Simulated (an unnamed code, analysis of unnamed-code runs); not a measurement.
## Formation energy and levels of the antisite S_Zn in Al2ZnS4 (Fd-3m)

Aim: at which Fermi levels does S_Zn in Al2ZnS4 (Fd-3m) change its charge? The model is a cell of 56 host atoms with 1 Zn taken out and 1 S put in.

Calculated with the unnamed code; place-levels on PBEsol runs: charge-transition levels and formation energies with image-charge correction and potential alignment at the atomic sites; PAW set soft_1.

## (1) The starting structure

The cell holds 56 atoms: 16 Al, 7 Zn and 33 S. Cell: a = 9.974 Å, b = 9.974 Å, c = 9.974 Å, α = 90.0°, β = 90.0°, γ = 90.0°. It derives from Al2ZnS4 (space group Fd-3m). Nearest the centre at fractional (0.750, 0.750, 0.250): S20 at 0.00 Å, S56 at 2.32 Å, S52 at 2.32 Å, S28 at 2.32 Å, S36 at 2.32 Å, Al15 at 4.13 Å, Al2 at 4.13 Å, Al3 at 4.13 Å.

Known beforehand: the electronic dielectric constant, 6.54, and the static one, 11.03, from a response run on this crystal (DFPT, PBEsol) at that run's own cell.

The cell's shortest repeat is 10.0 Å.

## (2) The runs of each charge state

Levels follow from differences of total energies between charge states, each relaxed by itself.

Each atom starts 0.05 Å or so off its site in a random direction: a symmetric start keeps its symmetry, and would miss off-centre moves and Jahn–Teller distortions. Forces are taken at the zone centre alone. The cell holds 1 electron fewer than the neutral one, with a uniform background that keeps it neutral on the whole. The electron count is odd, so at least one spin is unpaired; this run locks the moment at 1 μB.

The sampling was tested on the host first: at the k-points planned (1x1x1 Gamma-centred) its energy lies 0.037 eV an atom from the dense-mesh value, so the final energies take a denser sampling.

One of the inputs; charge, spin and start change from state to state.

Contents of qp1_M1.relax_smeared/input.yaml:

```yaml
crystal:
  lattice:
    - [9.97351626, 0.0, 0.0]
    - [0.0, 9.97351626, 0.0]
    - [0.0, 0.0, 9.97351626]
  atoms:
    - { symbol: Al, position: [0.375, 0.375, 0.625] }
    - { symbol: Al, position: [0.375, 0.875, 0.125] }
    - { symbol: Al, position: [0.875, 0.375, 0.125] }
    - { symbol: Al, position: [0.875, 0.875, 0.625] }
[... 1 atom line left out ...]
    - { symbol: Al, position: [0.375, 0.625, 0.375] }
    - { symbol: Al, position: [0.875, 0.125, 0.375] }
    - { symbol: Al, position: [0.875, 0.625, 0.875] }
[... 1 atom line left out ...]
    - { symbol: Al, position: [0.125, 0.625, 0.125] }
    - { symbol: Al, position: [0.625, 0.125, 0.125] }
    - { symbol: Al, position: [0.625, 0.625, 0.625] }
[... 1 atom line left out ...]
    - { symbol: Al, position: [0.125, 0.875, 0.375] }
    - { symbol: Al, position: [0.625, 0.375, 0.375] }
    - { symbol: Al, position: [0.625, 0.875, 0.875] }
[... 3 atom lines left out ...]
    - { symbol: S, position: [0.75, 0.75, 0.25] }
[... 7 atom lines left out ...]
    - { symbol: S, position: [0.88407402, 0.61592598, 0.11592598] }
[... 7 atom lines left out ...]
    - { symbol: S, position: [0.88407402, 0.88407402, 0.38407402] }
[... 6 atom lines left out ...]
    - { symbol: S, position: [0.63407402, 0.36592598, 0.13407402] }
[... 2 atom lines left out ...]
    - { symbol: S, position: [0.13407402, 0.63407402, 0.36592598] }
[... 1 atom line left out ...]
    - { symbol: S, position: [0.63407402, 0.63407402, 0.86592598] }
[... 3 atom lines left out ...]
    - { symbol: S, position: [0.61592598, 0.88407402, 0.11592598] }
[... 3 atom lines left out ...]
    - { symbol: S, position: [0.61592598, 0.61592598, 0.38407402] }
  host:
    repeats: [1, 1, 1]
    atoms:
      - { symbol: Al, position: [0.375, 0.375, 0.625] }
      - { symbol: Al, position: [0.375, 0.875, 0.125] }
      # ... 54 more atoms of the perfect host
total_charge: 1
basis:
  ecutwfc: 420
  xc_grid: 2
hamiltonian:
  xc: pbesol
  pseudopotentials: { kind: paw, paw: { folder: soft_1 }, xc_functional: pbe }
kpoints:
  mp_grid: { grid: [1, 1, 1] }
magnetization:
  spin_polarized: true
  initial_magnetization: 1
  spin_locking: { lock_magnetization: hard }
scf:
  occupations: { method: fermi_dirac, width: 0.01 }
  max_iter: 60
output:
  forces: true
  charged_corrections:
    epsilon: 6.54
    static_epsilon: 11.03
    defect_position: [0.75, 0.75, 0.25]
relax:
  f_tol: 0.01
  max_steps: 80
  random_displacement: { amplitude: 0.05, seed: 9094 }
checkpoint:
  write: "../qp1_M1.relax_smeared.run"
  compress: false
  write_wavefunctions: true
  write_every: 100000
```

Launch:

```
> dft run input.yaml --threads 4 --pin off --max-ram 7536MiB --backend cpu --events-out ev --progress --plain --runs-dir out
```

Defect states can disperse in a cell of this size, so the energy is taken again at a 2×2×2 shifted mesh, on the relaxed structure.

The run of this state that the levels use, under PBEsol:

Contents of qp1_M1.point/input.yaml:

```yaml
crystal:
  checkpoint: "../qp1_M1.relax_smeared.run"
  host: checkpoint
total_charge: 1
basis:
  ecutwfc: 420
  xc_grid: 2
hamiltonian:
  xc: pbesol
  pseudopotentials: { kind: paw, paw: { folder: soft_1 }, xc_functional: pbe }
kpoints:
  mp_grid: { grid: [2, 2, 2], shift: [0.5, 0.5, 0.5] }
magnetization:
  spin_polarized: true
  initial_magnetization: 1
  spin_locking: { lock_magnetization: hard }
scf:
  occupations: { method: fermi_dirac, width: 0.01 }
  max_iter: 60
output:
  forces: true
  eigenvalues: true
  charged_corrections:
    epsilon: 6.54
    static_epsilon: 11.03
    defect_position: [0.75, 0.75, 0.25]
  eigenstates: { localisation: true }
  populations: true
  efg: {}
  band_densities: [{ bands: [v1, v1] }, { bands: [c1, c1] }]
  write_density: true
  write_potential: true
  volumetric_format: npy
checkpoint:
  read: "../qp1_M1.relax_smeared.run"
  write: "../qp1_M1.point.run"
  compress: false
  write_wavefunctions: false
  write_every: 100000
```

Relaxations under PBEsol at the zone centre alone; times on 4 threads of Arm Neoverse V2, shared host:

| charge | moment (μB) | occupations | outcome | steps | largest displacement against the far atoms (Å) | time |
| --- | --- | --- | --- | --- | --- | --- |
| 0 | 0 | fermi-dirac | converged | 9 | 0.74 | 46 s |
| +1 | 1 | fermi-dirac | converged | 12 | 0.45 | 2.2 min |

Single points under PBEsol at a 2×2×2 shifted mesh; times on 4 threads of Arm Neoverse V2, shared host:

| charge | moment (μB) | occupations | outcome | time |
| --- | --- | --- | --- | --- |
| 0 | 0 | fermi-dirac | converged | 93 s |
| +1 | 1 | fermi-dirac | converged | 3.7 min |

Distances (Å) from S20 to the nearest atoms after relaxation with PBEsol:

| charge | moment (μB) | 1. | 2. | 3. | 4. | 5. | 6. |
| --- | --- | --- | --- | --- | --- | --- | --- |
| 0 | 0 | S 2.27 | S 2.27 | S 2.27 | S 3.11 | S 3.54 | S 3.54 |
| +1 | 1 | S 2.28 | S 2.28 | S 2.29 | S 2.87 | S 3.76 | S 3.76 |

## (3) place-levels, PBEsol

A charged cell interacts with its images and the background, and its potential has another zero than the host's. place-levels removes the first by a point-charge model, screened by the static dielectric constant since the ions have relaxed around the charge, and the second by comparing potentials at atoms far from the defect.

The host is a run of the defect-free crystal in the same cutoffs, grids and k-points, so that basis and sampling errors cancel in part in the differences. Its band edges come from a run of the primitive cell that searches the zone for them. Chemical potentials are energies per atom of Zn (hcp) and S (S12 rings, Pnnm, not the stable S8 form), run with the same functional and cutoff.

Contents of levels.point.yaml:

```yaml
host:
  run: host.point.run
  levels_from: { run: edges.point.run }
states: [q0.point.run, qp1_M1.point.run]
geometry_from:
  q0.point.run: q0.relax_smeared.run
  qp1_M1.point.run: qp1_M1.relax_smeared.run
  host.point.run: host.relax.run
chemical_potentials:
  Zn:
    energy: -3280.905506
    dataset: "<sha256 of the dataset>"
  S:
    energy: -884.879195
    dataset: "<sha256 of the dataset>"
epsilon: 6.54
static_epsilon: 11.03
vertical:
  - { from: qp1_M1.point.run, to: qp1_M1.point_neutral.run }
```

Launch:

```
> dft place-levels levels.point.yaml -- --threads 4 --pin off --max-ram 7536MiB
```

Numbers of over 12 decimals in the logs are rounded to 6 here.

Log:

```text
(+1/0) 0.261 eV above the valence edge, 2.112 eV under the conduction edge
formation energy of charge +1: +3.234 eV with the Fermi level at the valence edge
formation energy of charge 0: +3.494 eV with the Fermi level at the valence edge
vertical +1 to 0: no energy, since no alignment is typed
  the change from vertical[0].from (qp1_M1.point.run) to vertical[0].to (qp1_M1.point_neutral.run): by its spins about the atoms it stands at 0.796 0.796 0.297, with an rms radius of about 3.2 Å (1.9 1.9 1.9 Å across the planes of the cell's vectors); [...]
  edges by pbesol of host.levels_from (edges.point.run), its mesh sampled to repeats of 35.26 Å (the valence edge +0.101 eV and the conduction edge -0.305 eV from those of the host's own run), gap 2.373 eV; the host is sampled to repeats of 28.21 Å
  the defect's cells are sampled to repeats of 28.21 Å, like sampling
  charge +1: -60623.4909 eV with its correction of +0.114 eV, at epsilon 11.03, aligned at sites: -0.0718 eV, mean over 23 atomic sites at or beyond 4.99 Å from the defect at [0.7500, 0.7500, 0.2500], with -0.000000 for the charge's moments and without [...]
  charge 0: +0.000 eV for its dipole among its images, +0.000 omitted
  of states[1] (qp1_M1.point.run): it parts from the run at its places by a charge that spreads by about 1.9 Å along one vector (1.7 Å or more is wide), by the spins about the atoms, where the cell does not tell a trapped carrier from a band state. [...]
  of vertical[0].from (qp1_M1.point.run): its sublattices stand up to 0.0201 Å off the host's, which by the two runs' forces adds about +0.01 eV to its energy against the host's, and moves the band edges: relax the crystal first, and build the cells on it; [...]
```

The job ended after 0.23 s (4 threads of Arm Neoverse V2, shared host).

Levels between the charges placed, in eV above the valence top:

|  | gap (eV) | (+1/0) |
| --- | --- | --- |
| PBEsol | 2.37 | 0.26 |

Corrections by state:

| charge | moment (μB) | image terms and alignment (eV) | band filling (eV) | ε used | over the lowest of its charge, as the program ranks them, band filling apart (eV) |
| --- | --- | --- | --- | --- | --- |
| +1 | 1.0 | 0.114 | - | 11.03 | 0.000 |
| 0 | 0.0 | 0.000 | - | - | 0.000 |

The charged structures listed were also run neutral, and place-levels reads from each pair, by the potential or the spins, how wide the charge is by which they differ; that can be the carrier of either run.

| charge | rms radius (Å) | spread where it is widest against the cell (Å) | wide from (Å) | reading |
| --- | --- | --- | --- | --- |
| +1 | 3.2 | 1.86 | 1.73 | wide |

The neutral runs of these pairs need not share the spin of the lowest neutral state, and very wide values only mean spread over the cell.

From the program's caveats on the states, each cut to its opening words:

- charge +1 (1 μB): it parts from the run at its places by a charge that spreads by about 1.9 Å along one vector (1.7 Å or more is wide), by the spins about the atoms, where the [...]
- charge +1 (1 μB): its sublattices stand up to 0.0201 Å off the host's, which by the two runs' forces adds about +0.01 eV to its energy against the host's, and moves the band [...]

Chemical potentials of the elements' reference phases, run alike. Formation energy by charge state (elemental references; gap 2.37 eV):

| charge | at valence top (eV) | at conduction bottom (eV) | correction included (eV) |
| --- | --- | --- | --- |
| +1 | 3.23 | 5.61 | 0.11 |
| 0 | 3.49 | 3.49 | 0.00 |

Fermi level (eV), lowest formation energy (eV) and a bar from the least value:
```
     0.00       3.23 
     0.22       3.45 #########################
     0.43       3.49 ##############################
     0.65       3.49 ##############################
     0.86       3.49 ##############################
     1.08       3.49 ##############################
     1.30       3.49 ##############################
     1.51       3.49 ##############################
     1.73       3.49 ##############################
     1.94       3.49 ##############################
     2.16       3.49 ##############################
     2.37       3.49 ##############################
```

## (4) The same at the relaxations' own k-points

The relaxations' own energies give the levels at their sampling, for comparison.

Contents of levels.relax_mesh.yaml:

```yaml
host:
  run: host.relax.run
  levels_from: { run: edges.relax.run }
states: [q0.relax_smeared.run, qp1_M1.relax_smeared.run]
chemical_potentials:
  Zn:
    energy: -3280.905506
    dataset: "<sha256 of the dataset>"
  S:
    energy: -884.879195
    dataset: "<sha256 of the dataset>"
```

Launch:

```
> dft place-levels levels.relax_mesh.yaml -- --threads 4 --pin off --max-ram 7536MiB
```

Log:

```text
(+1/0) 0.216 eV above the valence edge, 2.157 eV under the conduction edge
formation energy of charge +1: +2.721 eV with the Fermi level at the valence edge
formation energy of charge 0: +2.938 eV with the Fermi level at the valence edge
  edges by pbesol of host.levels_from (edges.relax.run), its mesh sampled to repeats of 35.26 Å (the valence edge -0.002 eV and the conduction edge -0.007 eV from those of the host's own run), gap 2.373 eV; the host is sampled to repeats of 9.97 Å
[... the lines on each state left out ...]
```

Wall time 0.17 s (4 threads).

Levels between neighbouring charges, in eV above the valence top:

|  | gap (eV) | (+1/0) |
| --- | --- | --- |
| the zone centre alone | 2.37 | 0.22 |
| a 2×2×2 shifted mesh | 2.37 | 0.26 |

Going from the zone centre alone to a 2×2×2 shifted mesh moves the levels that carry no band-filling term by up to 0.04 eV and formation energies against the elements by up to 0.56 eV.

## (5) Summary of results

```json
{
  "gap of the host": "2.37 eV (PBEsol)",
  "level (plus 1/0)": "0.26 eV above the valence top",
  "lowest of the charges placed, just above the valence top (0.02 eV)": "+1",
  "lowest of the charges placed, just below the conduction bottom (0.02 eV)": "0",
  "lowest formation energy at mid-gap of the charges run, elemental references": "3.49 eV"
}
```

**Reading.** Of the charges placed (0 and +1), the lowest changes at 0.26 eV (+1/0) above the valence top, in a gap of 2.37 eV. Charges above +1 and below 0 were not placed, so these runs say nothing of levels that involve them. States placed: +1 at 1 μB; 0 at 0 μB. Other spin states or structures, where not listed, weren't placed. Going from the zone centre alone to a 2×2×2 shifted mesh moves the levels that carry no band-filling term by up to 0.04 eV and formation energies against the elements by up to 0.56 eV. What this leaves open: PBEsol makes the gap too small and tends to spread out bound carriers; force components of up to 0.11 eV/Å remain in a run at the final settings.

[Logs are printed without paths, hosts, clocks, repeated set-up lines and the standing remarks that a program may print on its own settings, such as how far it seeks lower states.]

[Hosts, paths, dates, database ids (printed as entryN), source tags and the programs' standing remarks are cut or masked in the printed files.]

[Where a table of states has a column of steps, it counts the stored structures, which are thinned; the runs took as many ionic steps or more.]

[A defect's name tells the site on which it was built; relaxed atoms can leave that site.]

[For some hosts the program warned that the k-mesh of the response run may be too coarse for force constants and the static dielectric constant; such warnings are not shown here.]
